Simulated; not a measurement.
**C (Diamond) under biaxial strain, [001] free**

How do the gap, the valleys and the masses of C (Diamond) change in a film strained to its substrate, grown along [001]? The cell was relaxed beforehand at this level; its volume lies 0.5 % under that of the starting entry.

Calculated with an electronic-structure code; DFT r2SCAN, scalar-relativistic, plane waves, PAW; PAW set soft_1.

## (1) Starting point

Symmetry: Fd-3m, No. 227, cubic system. The conventional cell has a = 3.560 Å, b = 3.560 Å, c = 3.560 Å, α = 90.00°, β = 90.00°, γ = 90.00°. Nearest to C lie 4 C at 1.54 Å.

## (2) Tighter thresholds

The runs that follow take small differences, which need a base closer to rest than an ordinary relaxation gives.

File input.yaml:

```yaml
crystal:
  lattice:
    - [0.0, 1.7801444818, 1.7801444818]
    - [1.7801444818, 0.0, 1.7801444818]
    - [1.7801444818, 1.7801444818, 0.0]
  atoms:
    - { symbol: C, position: [0.5, 0.5, 0.5] }
    - { symbol: C, position: [0.75, 0.75, 0.75] }
kpoints:
  mp_grid: { grid: [8, 8, 8] }
hamiltonian:
  xc: r2scan
  pseudopotentials: { kind: paw, paw: { folder: soft_1 } }
scf:
  occupations: { method: fixed }
output:
  forces: true
  stress: true
  eigenvalues: true
relax:
  adjacent_minimum: "off"
  f_tol: 0.001
  max_steps: 60
  cell: { stress_tol: 0.01 }
```

The run is started by

```bash
> dft run input.yaml --threads 4 --pin off --max-ram 9216MiB --backend cpu --events-out ev --progress --plain --runs-dir out
```

Numbers of over 12 decimals in the logs are rounded to 6 here.

The program printed:

```text
Engine: dft, x86_64-unknown-linux-gnu
Pseudopotentials: kind: paw
Pseudopotential: C, paw, valence charge 4, recommended cutoff 500 eV (meta_gga), soft_1/C.paw
Functional definition: r2SCAN
  parameter k0 = 0.174
  parameter k1 = 0.065
  parameter a1 = 4.9479
  exchange = r2scan_x(k0 = k0, k1 = k1, a1 = a1)
  correlation = r2scan_c
Crystal: 2 atoms, lattice volume = 11.282 Å³
[...]
--- Relaxed structure (1 steps of the walk, 1 accepted, 1 SCFs on fresh bases) ---
  F+E_penalty+E_count = -503.10610069 eV   max|allowed force component| = 3.701e-17 eV/Å   (the final SCF, on the basis selected at the relaxed cell)
  cell:  # Å, volume = 11.2823 Å³
    - [0.0, 1.7801444818, 1.7801444818]
    - [1.7801444818, 0.0, 1.7801444818]
    - [1.7801444818, 1.7801444818, 0.0]
  atoms:
    - { symbol: C, position: [0.5, 0.5, 0.5] }
    - { symbol: C, position: [0.75, 0.75, 0.75] }
[key lines of the parts left out:]
SCF converged after 4 iterations
Free energy (F): -503.106101 eV
Fermi energy:    13.418162 eV
P = ⅓ Tr σ = 0.0031 GPa (0.031 kbar)
```

Wall time 0.63 s (4 threads of Intel Xeon Platinum 8559C (Emerald Rapids), shared host); peak memory 0.35 GiB.

Little changed from the start: no atom moved by 0.005 Å and no cell edge by 0.1 %.

A gap read on the k-mesh alone can miss the band edges.

Numbers from this step:

```yaml
free_energy: -503.1061 eV
pressure: 0.003071 GPa
energy_per_atom: -251.5531 eV
volume_per_atom: 5.641 Å³/atom
vbm_k: 0, 0, 0
cbm_k: 0, 0.375, 0.375
gap_on_the_ground_state_mesh: 4.365 eV
direct_gap_on_the_ground_state_mesh: 5.893 eV
```

## (3) Cell, strain +0 %

A self-consistent run at this geometry gives its density, potential and energy.

The unstrained member of the series.

input.yaml, the sections that differ from step 2:

```yaml
scf:
  occupations: { method: gaussian, width: 0.02 }
# crystal, kpoints, hamiltonian, output: as in step 2
# relax: removed
```

The program printed:

```text
[...]
Crystal: 2 atoms, lattice volume = 11.282 Å³
Basis set: ecut = 500 eV, 283 PW (Γ), exchange–correlation on 80×80×80 points (64 copies of the dense FFT grid, shifted against one another)
Bands: 8, of which v1, the nominal top of the filled ones, is band 4 counted from 1 (3 counted from 0)
Symmetry: 48 space group operations
[...]
k-points: 29 of 512
[...]
Free energy (F): -503.106101 eV
[...]
Internal energy: -503.106101 eV  (E = F + TS)
E sigma→0 (E₀):  -503.106101 eV
Fermi energy:    15.600762 eV
[...]
--- Stress (GPa, compression-positive) ---
        0.003094       0.000000       0.000000
        0.000000       0.003094      -0.000000
       -0.000000       0.000000       0.003094
  P = ⅓ Tr σ = 0.0031 GPa (0.031 kbar)
--- Band table (eV; the first three rows and the last of 29) ---
[...]
[key lines of the parts left out:]
SCF converged after 6 iterations
```

Run time: 0.32 s. Hardware: 4 threads; peak memory 0.34 GiB; 0.7 s of CPU time.

The pressure is 0.00 GPa.

The run ends at a pressure of 0.00 GPa.

## (4) Band edges, strain +0 %

The curvature is taken from levels at small steps around each extremum, in 13 directions and at two step lengths.

input.yaml, the sections that differ from step 3:

```yaml
scf:
  occupations: { method: gaussian, width: 0.01 }
  n_extra_bands: 8
output:
  eigenvalues: true
  eigenstates:
    kpoints:
      - [0.0, 0.361855118, 0.361855118]
      - [0.0, 0.364121669, 0.364121669]
      - [0.00226655, 0.361855118, 0.364121669]
      - [0.00226655, 0.364121669, 0.361855118]
      - [0.001602693, 0.363457812, 0.365060505]
      - [-0.001602693, 0.363457812, 0.361855118]
      - [0.001602693, 0.365060505, 0.363457812]
      - [-0.001602693, 0.361855118, 0.363457812]
      [... 98 more points cut here ...]
checkpoint:
  read: start.run
  write: ck
  compress: false
  write_wavefunctions: false
  write_every: 100000
# crystal, kpoints, hamiltonian: as in step 3
```

The program printed:

```text
[...]
Crystal: 2 atoms, lattice volume = 11.282 Å³
Basis set: ecut = 500 eV, 283 PW (Γ), exchange–correlation on 80×80×80 points (64 copies of the dense FFT grid, shifted against one another)
Bands: 12, of which v1, the nominal top of the filled ones, is band 4 counted from 1 (3 counted from 0)
Symmetry: 48 space group operations
[...]
k-points: 29 of 512
[...]
Fermi energy:    15.600783 eV
[...]
--- Band table (eV; the first three rows and the last of 29) ---
  k-point 0: bands = [-9.3372, 13.4182, 13.4182, 13.4182, 19.3114, 19.3114, 19.3114, 27.2753, ... 4 higher]
  k-point 1: bands = [-8.8844, 10.8322, 12.7210, 12.7210, 20.2291, 20.2291, 20.6755, 27.7325, ... 4 higher]
  k-point 2: bands = [-7.5407, 6.3991, 11.5549, 11.5549, 21.6578, 21.6578, 21.9517, 28.8934, ... 4 higher]
  k-point 28: bands = [0.5861, 0.5861, 4.6698, 4.6698, 24.7117, 24.7117, 26.3916, 26.3916, ... 4 higher]
[key lines of the parts left out:]
SCF converged after 2 iterations
Free energy (F): -503.106101 eV
```

Elapsed: 0.42 s, on 4 threads; peak memory 0.32 GiB; 1 s of CPU time.

Principal masses from central differences at 0.008 and 0.03 1/Å; none where several bands meet, where no mass tensor could be fitted or where the gap at the point is too small for a parabola. Band extrema:

| band | point | k1 | k2 | k3 | valleys in the zone | degeneracy | E - E_VBM (eV) | direct gap there (eV) | m1 (m_e) | m2 (m_e) | m3 (m_e) | DOS mass of one valley (m_e) | conductivity mass (m_e) | non-parabolicity (1/eV) |
| --- | --- | --- | --- | --- | --- | --- | --- | --- | --- | --- | --- | --- | --- | --- |
| conduction | Γ-X | 0 | 0.3619 | 0.3619 | 6 | 1 | 4.36 | 10.32 | 0.275 | 0.275 | 1.56 | 0.491 | 0.379 | - |
| valence | Γ | 0 | 0 | 0 | 1 | 3 | 0 | 5.893 | - | - | - | - | - | - |

The gap is 4.360 eV.

## (5) Cell, strain -0.5 %

The strain in the plane is imposed. The free axis is adjusted in a few runs until its stress vanishes, with the ions relaxed where symmetry leaves them free; the last run is shown.

input.yaml, the sections that differ from step 4:

```yaml
crystal:
  lattice:
    - [0.0, 1.7712437594, 1.7820794284]
    - [1.7712437594, 0.0, 1.7820794284]
    - [1.7712437594, 1.7712437594, 0.0]
  atoms:
    - { symbol: C, position: [0.5, 0.5, 0.5] }
    - { symbol: C, position: [0.75, 0.75, 0.75] }
scf:
  occupations: { method: gaussian, width: 0.02 }
output:
  forces: true
  stress: true
  eigenvalues: true
# kpoints, hamiltonian: as in step 4
# checkpoint: removed
```

The program printed:

```text
[...]
Crystal: 2 atoms, lattice volume = 11.182 Å³
Basis set: ecut = 500 eV, 283 PW (Γ), exchange–correlation on 80×80×80 points (64 copies of the dense FFT grid, shifted against one another)
Bands: 8, of which v1, the nominal top of the filled ones, is band 4 counted from 1 (3 counted from 0)
Symmetry: 16 space group operations
[...]
k-points: 59 of 512
[...]
Free energy (F): -503.103959 eV
[...]
Internal energy: -503.103959 eV  (E = F + TS)
E sigma→0 (E₀):  -503.103959 eV
Fermi energy:    15.765347 eV
[...]
--- Stress (GPa, compression-positive) ---
        6.139065       0.000000       0.000000
        0.000000       6.139065      -0.000000
        0.000000      -0.000000      -0.000446
  P = ⅓ Tr σ = 4.0926 GPa (40.926 kbar)
--- Band table (eV; the first three rows and the last of 59) ---
[...]
[key lines of the parts left out:]
SCF converged after 6 iterations
```

Run time: 0.41 s. Hardware: 4 threads; peak memory 0.34 GiB; 1 s of CPU time.

With a free strain of +0.11 %, built into this cell, the stress on the free axis is gone.

## (6) Band edges, strain -0.5 %

input.yaml, the sections that differ from step 5:

```yaml
scf:
  occupations: { method: gaussian, width: 0.01 }
  n_extra_bands: 8
output:
  eigenvalues: true
  eigenstates:
    kpoints:
      - [0.0, 0.362427856, 0.362427856]
      - [0.0, 0.364683073, 0.364683073]
      - [0.002255218, 0.362427856, 0.364683073]
      - [0.002269014, 0.36469687, 0.362427856]
      - [0.00159468, 0.364022535, 0.365617215]
      - [-0.00159468, 0.364022535, 0.362427856]
      - [0.001604435, 0.36562697, 0.364022535]
      - [-0.001604435, 0.3624181, 0.364022535]
      [... 151 more points cut here ...]
checkpoint:
  read: start.run
  write: ck
  compress: false
  write_wavefunctions: false
  write_every: 100000
# crystal, kpoints, hamiltonian: as in step 5
```

The program printed:

```text
[...]
Crystal: 2 atoms, lattice volume = 11.182 Å³
Basis set: ecut = 500 eV, 283 PW (Γ), exchange–correlation on 80×80×80 points (64 copies of the dense FFT grid, shifted against one another)
Bands: 12, of which v1, the nominal top of the filled ones, is band 4 counted from 1 (3 counted from 0)
Symmetry: 16 space group operations
[...]
k-points: 59 of 512
[...]
Fermi energy:    15.765368 eV
[...]
--- Band table (eV; the first three rows and the last of 59) ---
  k-point 0: bands = [-9.2981, 13.5161, 13.6143, 13.6143, 19.4732, 19.4732, 19.5552, 27.6518, ... 4 higher]
  k-point 1: bands = [-8.8425, 10.9780, 12.8420, 12.9141, 20.4040, 20.4422, 20.8942, 28.0933, ... 4 higher]
  k-point 2: bands = [-7.4904, 6.5186, 11.6564, 11.7481, 21.8483, 21.8597, 22.2239, 29.2097, ... 4 higher]
  k-point 58: bands = [-0.1642, -0.1642, 6.9034, 6.9034, 18.7356, 18.7356, 31.6781, 31.6781, ... 4 higher]
[key lines of the parts left out:]
SCF converged after 2 iterations
Free energy (F): -503.103959 eV
```

It took 0.56 s on 4 threads; peak memory 0.32 GiB.

Principal masses from central differences at 0.008 and 0.03 1/Å; none where several bands meet, where no mass tensor could be fitted or where the gap at the point is too small for a parabola. Band extrema:

| band | point | k1 | k2 | k3 | valleys in the zone | degeneracy | E - E_VBM (eV) | direct gap there (eV) | m1 (m_e) | m2 (m_e) | m3 (m_e) | DOS mass of one valley (m_e) | conductivity mass (m_e) | non-parabolicity (1/eV) |
| --- | --- | --- | --- | --- | --- | --- | --- | --- | --- | --- | --- | --- | --- | --- |
| conduction | Γ-X | 0 | 0.3624 | 0.3624 | 4 | 1 | 4.298 | 10.37 | 0.275 | 0.275 | 1.56 | 0.49 | 0.379 | - |
| conduction | Γ-X | 0.3608 | 0.3608 | 0 | 2 | 1 | 4.451 | 10.43 | 0.275 | 0.275 | 1.59 | 0.494 | 0.38 | - |
| valence | Γ | 0 | 0 | 0 | 1 | 2 | 0 | 5.859 | - | - | - | - | - | - |

The gap is 4.298 eV, -62 meV against the first member of the series.

## (7) Cell, strain +0.5 %

input.yaml, the sections that differ from step 6:

```yaml
crystal:
  lattice:
    - [0.0, 1.7890452042, 1.7782095352]
    - [1.7890452042, 0.0, 1.7782095352]
    - [1.7890452042, 1.7890452042, 0.0]
  atoms:
    - { symbol: C, position: [0.5, 0.5, 0.5] }
    - { symbol: C, position: [0.75, 0.75, 0.75] }
scf:
  occupations: { method: gaussian, width: 0.02 }
output:
  forces: true
  stress: true
  eigenvalues: true
# kpoints, hamiltonian: as in step 6
# checkpoint: removed
```

The program printed:

```text
[...]
Crystal: 2 atoms, lattice volume = 11.383 Å³
Basis set: ecut = 500 eV, 283 PW (Γ), exchange–correlation on 80×80×80 points (64 copies of the dense FFT grid, shifted against one another)
Bands: 8, of which v1, the nominal top of the filled ones, is band 4 counted from 1 (3 counted from 0)
Symmetry: 16 space group operations
[...]
k-points: 59 of 512
[...]
Free energy (F): -503.104002 eV
[...]
Internal energy: -503.104002 eV  (E = F + TS)
E sigma→0 (E₀):  -503.104002 eV
Fermi energy:    15.410311 eV
[...]
--- Stress (GPa, compression-positive) ---
       -5.901607       0.000000       0.000000
        0.000000      -5.901607      -0.000000
        0.000000       0.000000       0.017666
  P = ⅓ Tr σ = -3.9285 GPa (-39.285 kbar)
--- Band table (eV; the first three rows and the last of 59) ---
[...]
[key lines of the parts left out:]
SCF converged after 6 iterations
```

Elapsed: 0.44 s, on 4 threads; peak memory 0.34 GiB.

With a free strain of -0.11 %, built into this cell, the stress on the free axis is gone.

## (8) Band edges, strain +0.5 %

input.yaml, the sections that differ from step 7:

```yaml
scf:
  occupations: { method: gaussian, width: 0.01 }
  n_extra_bands: 8
output:
  eigenvalues: true
  eigenstates:
    kpoints:
      - [0.0, 0.360872608, 0.360872608]
      - [0.0, 0.363150491, 0.363150491]
      - [0.002277883, 0.360872608, 0.363150491]
      - [0.002264087, 0.363136694, 0.360872608]
      - [0.001610707, 0.362483314, 0.364094021]
      - [-0.001610707, 0.362483314, 0.360872608]
      - [0.001600951, 0.364084265, 0.362483314]
      - [-0.001600951, 0.360882363, 0.362483314]
      [... 151 more points cut here ...]
checkpoint:
  read: start.run
  write: ck
  compress: false
  write_wavefunctions: false
  write_every: 100000
# crystal, kpoints, hamiltonian: as in step 7
```

The program printed:

```text
[...]
Crystal: 2 atoms, lattice volume = 11.383 Å³
Basis set: ecut = 500 eV, 283 PW (Γ), exchange–correlation on 80×80×80 points (64 copies of the dense FFT grid, shifted against one another)
Bands: 12, of which v1, the nominal top of the filled ones, is band 4 counted from 1 (3 counted from 0)
Symmetry: 16 space group operations
[...]
k-points: 59 of 512
[...]
Fermi energy:    15.410333 eV
[...]
--- Band table (eV; the first three rows and the last of 59) ---
  k-point 0: bands = [-9.3755, 13.2252, 13.2252, 13.3205, 19.0714, 19.1524, 19.1524, 26.9020, ... 4 higher]
  k-point 1: bands = [-8.9255, 10.6874, 12.5311, 12.6023, 20.0052, 20.0571, 20.4735, 27.3750, ... 4 higher]
  k-point 2: bands = [-7.5902, 6.2813, 11.3652, 11.4544, 21.4228, 21.4588, 21.7281, 28.5801, ... 4 higher]
  k-point 58: bands = [-0.2290, -0.2290, 6.5663, 6.5663, 18.1711, 18.1711, 31.1145, 31.1145, ... 4 higher]
[key lines of the parts left out:]
SCF converged after 2 iterations
Free energy (F): -503.104002 eV
```

The job ended after 0.61 s (4 threads; peak memory 0.32 GiB).

Principal masses from central differences at 0.008 and 0.03 1/Å; none where several bands meet, where no mass tensor could be fitted or where the gap at the point is too small for a parabola. Band extrema:

| band | point | k1 | k2 | k3 | valleys in the zone | degeneracy | E - E_VBM (eV) | direct gap there (eV) | m1 (m_e) | m2 (m_e) | m3 (m_e) | DOS mass of one valley (m_e) | conductivity mass (m_e) | non-parabolicity (1/eV) |
| --- | --- | --- | --- | --- | --- | --- | --- | --- | --- | --- | --- | --- | --- | --- |
| conduction | Γ-X | 0 | 0.3609 | 0.3609 | 4 | 1 | 4.326 | 10.26 | 0.275 | 0.276 | 1.57 | 0.492 | 0.38 | - |
| conduction | Γ-X | 0.3624 | 0.3624 | 0 | 2 | 1 | 4.175 | 10.21 | 0.276 | 0.276 | 1.56 | 0.491 | 0.38 | - |
| valence | Γ | 0 | 0 | 0 | 1 | 1 | 0 | 5.751 | 0.274 | 0.274 | 0.475 | 0.329 | 0.319 | - |

The gap is 4.175 eV, -185 meV against the first member of the series.

## (9) Cell, strain -1 %

input.yaml, the sections that differ from step 8:

```yaml
crystal:
  lattice:
    - [0.0, 1.762343037, 1.7840143751]
    - [1.762343037, 0.0, 1.7840143751]
    - [1.762343037, 1.762343037, 0.0]
  atoms:
    - { symbol: C, position: [0.5, 0.5, 0.5] }
    - { symbol: C, position: [0.75, 0.75, 0.75] }
scf:
  occupations: { method: gaussian, width: 0.02 }
output:
  forces: true
  stress: true
  eigenvalues: true
# kpoints, hamiltonian: as in step 8
# checkpoint: removed
```

The program printed:

```text
[...]
Crystal: 2 atoms, lattice volume = 11.082 Å³
Basis set: ecut = 500 eV, 283 PW (Γ), exchange–correlation on 80×80×80 points (64 copies of the dense FFT grid, shifted against one another)
Bands: 8, of which v1, the nominal top of the filled ones, is band 4 counted from 1 (3 counted from 0)
Symmetry: 16 space group operations
[...]
k-points: 59 of 512
[...]
Free energy (F): -503.097443 eV
[...]
Internal energy: -503.097443 eV  (E = F + TS)
E sigma→0 (E₀):  -503.097443 eV
Fermi energy:    15.932688 eV
[...]
--- Stress (GPa, compression-positive) ---
       12.513337       0.000000      -0.000000
        0.000000      12.513337      -0.000000
       -0.000000      -0.000000       0.006756
  P = ⅓ Tr σ = 8.3445 GPa (83.445 kbar)
--- Band table (eV; the first three rows and the last of 59) ---
[...]
[key lines of the parts left out:]
SCF converged after 6 iterations
```

Run time: 0.43 s. Hardware: 4 threads; peak memory 0.34 GiB; 1.1 s of CPU time.

With a free strain of +0.22 %, built into this cell, the stress on the free axis is gone.

## (10) Band edges, strain -1 %

input.yaml, the sections that differ from step 9:

```yaml
scf:
  occupations: { method: gaussian, width: 0.01 }
  n_extra_bands: 8
output:
  eigenvalues: true
  eigenstates:
    kpoints:
      - [0.0, 0.363225337, 0.363225337]
      - [0.0, 0.365469222, 0.365469222]
      - [0.002243885, 0.363225337, 0.365469222]
      - [0.002271478, 0.365496815, 0.363225337]
      - [0.001586666, 0.364812003, 0.36639867]
      - [-0.001586666, 0.364812003, 0.363225337]
      - [0.001606177, 0.366418181, 0.364812003]
      - [-0.001606177, 0.363205826, 0.364812003]
      [... 151 more points cut here ...]
checkpoint:
  read: start.run
  write: ck
  compress: false
  write_wavefunctions: false
  write_every: 100000
# crystal, kpoints, hamiltonian: as in step 9
```

The program printed:

```text
[...]
Crystal: 2 atoms, lattice volume = 11.082 Å³
Basis set: ecut = 500 eV, 283 PW (Γ), exchange–correlation on 80×80×80 points (64 copies of the dense FFT grid, shifted against one another)
Bands: 12, of which v1, the nominal top of the filled ones, is band 4 counted from 1 (3 counted from 0)
Symmetry: 16 space group operations
[...]
k-points: 59 of 512
[...]
Fermi energy:    15.932709 eV
[...]
--- Band table (eV; the first three rows and the last of 59) ---
  k-point 0: bands = [-9.2583, 13.6143, 13.8136, 13.8136, 19.6379, 19.6379, 19.8028, 28.0317, ... 4 higher]
  k-point 1: bands = [-8.7998, 11.1246, 12.9656, 13.1105, 20.5817, 20.6441, 21.1301, 28.4573, ... 4 higher]
  k-point 2: bands = [-7.4391, 6.6400, 11.7588, 11.9447, 22.0134, 22.0646, 22.5261, 29.5291, ... 4 higher]
  k-point 58: bands = [-0.1316, -0.1316, 7.0768, 7.0768, 19.0245, 19.0245, 31.9641, 31.9641, ... 4 higher]
[key lines of the parts left out:]
SCF converged after 2 iterations
Free energy (F): -503.097443 eV
```

It took 0.56 s on 4 threads; peak memory 0.32 GiB.

Principal masses from central differences at 0.008 and 0.03 1/Å; none where several bands meet, where no mass tensor could be fitted or where the gap at the point is too small for a parabola. Band extrema:

| band | point | k1 | k2 | k3 | valleys in the zone | degeneracy | E - E_VBM (eV) | direct gap there (eV) | m1 (m_e) | m2 (m_e) | m3 (m_e) | DOS mass of one valley (m_e) | conductivity mass (m_e) | non-parabolicity (1/eV) |
| --- | --- | --- | --- | --- | --- | --- | --- | --- | --- | --- | --- | --- | --- | --- |
| conduction | Γ-X | 0 | 0.3632 | 0.3632 | 4 | 1 | 4.234 | 10.42 | 0.275 | 0.276 | 1.65 | 0.5 | 0.381 | - |
| conduction | Γ-X | 0.36 | 0.36 | 0 | 2 | 1 | 4.542 | 10.54 | 0.275 | 0.275 | 1.61 | 0.496 | 0.38 | - |
| valence | Γ | 0 | 0 | 0 | 1 | 2 | 0 | 5.824 | - | - | - | - | - | - |

The gap is 4.234 eV, -126 meV against the first member of the series.

(Continued in part 2 of 3.)

[Launcher and loader lines and one remark on files are left out of these logs.]

[Logs are printed without paths, hosts, clocks, repeated set-up lines and the standing remarks that a program may print on its own settings, such as how far it seeks lower states.]

[Hosts, paths, dates, database ids (printed as entryN), source tags and the programs' standing remarks are cut or masked in the printed files.]
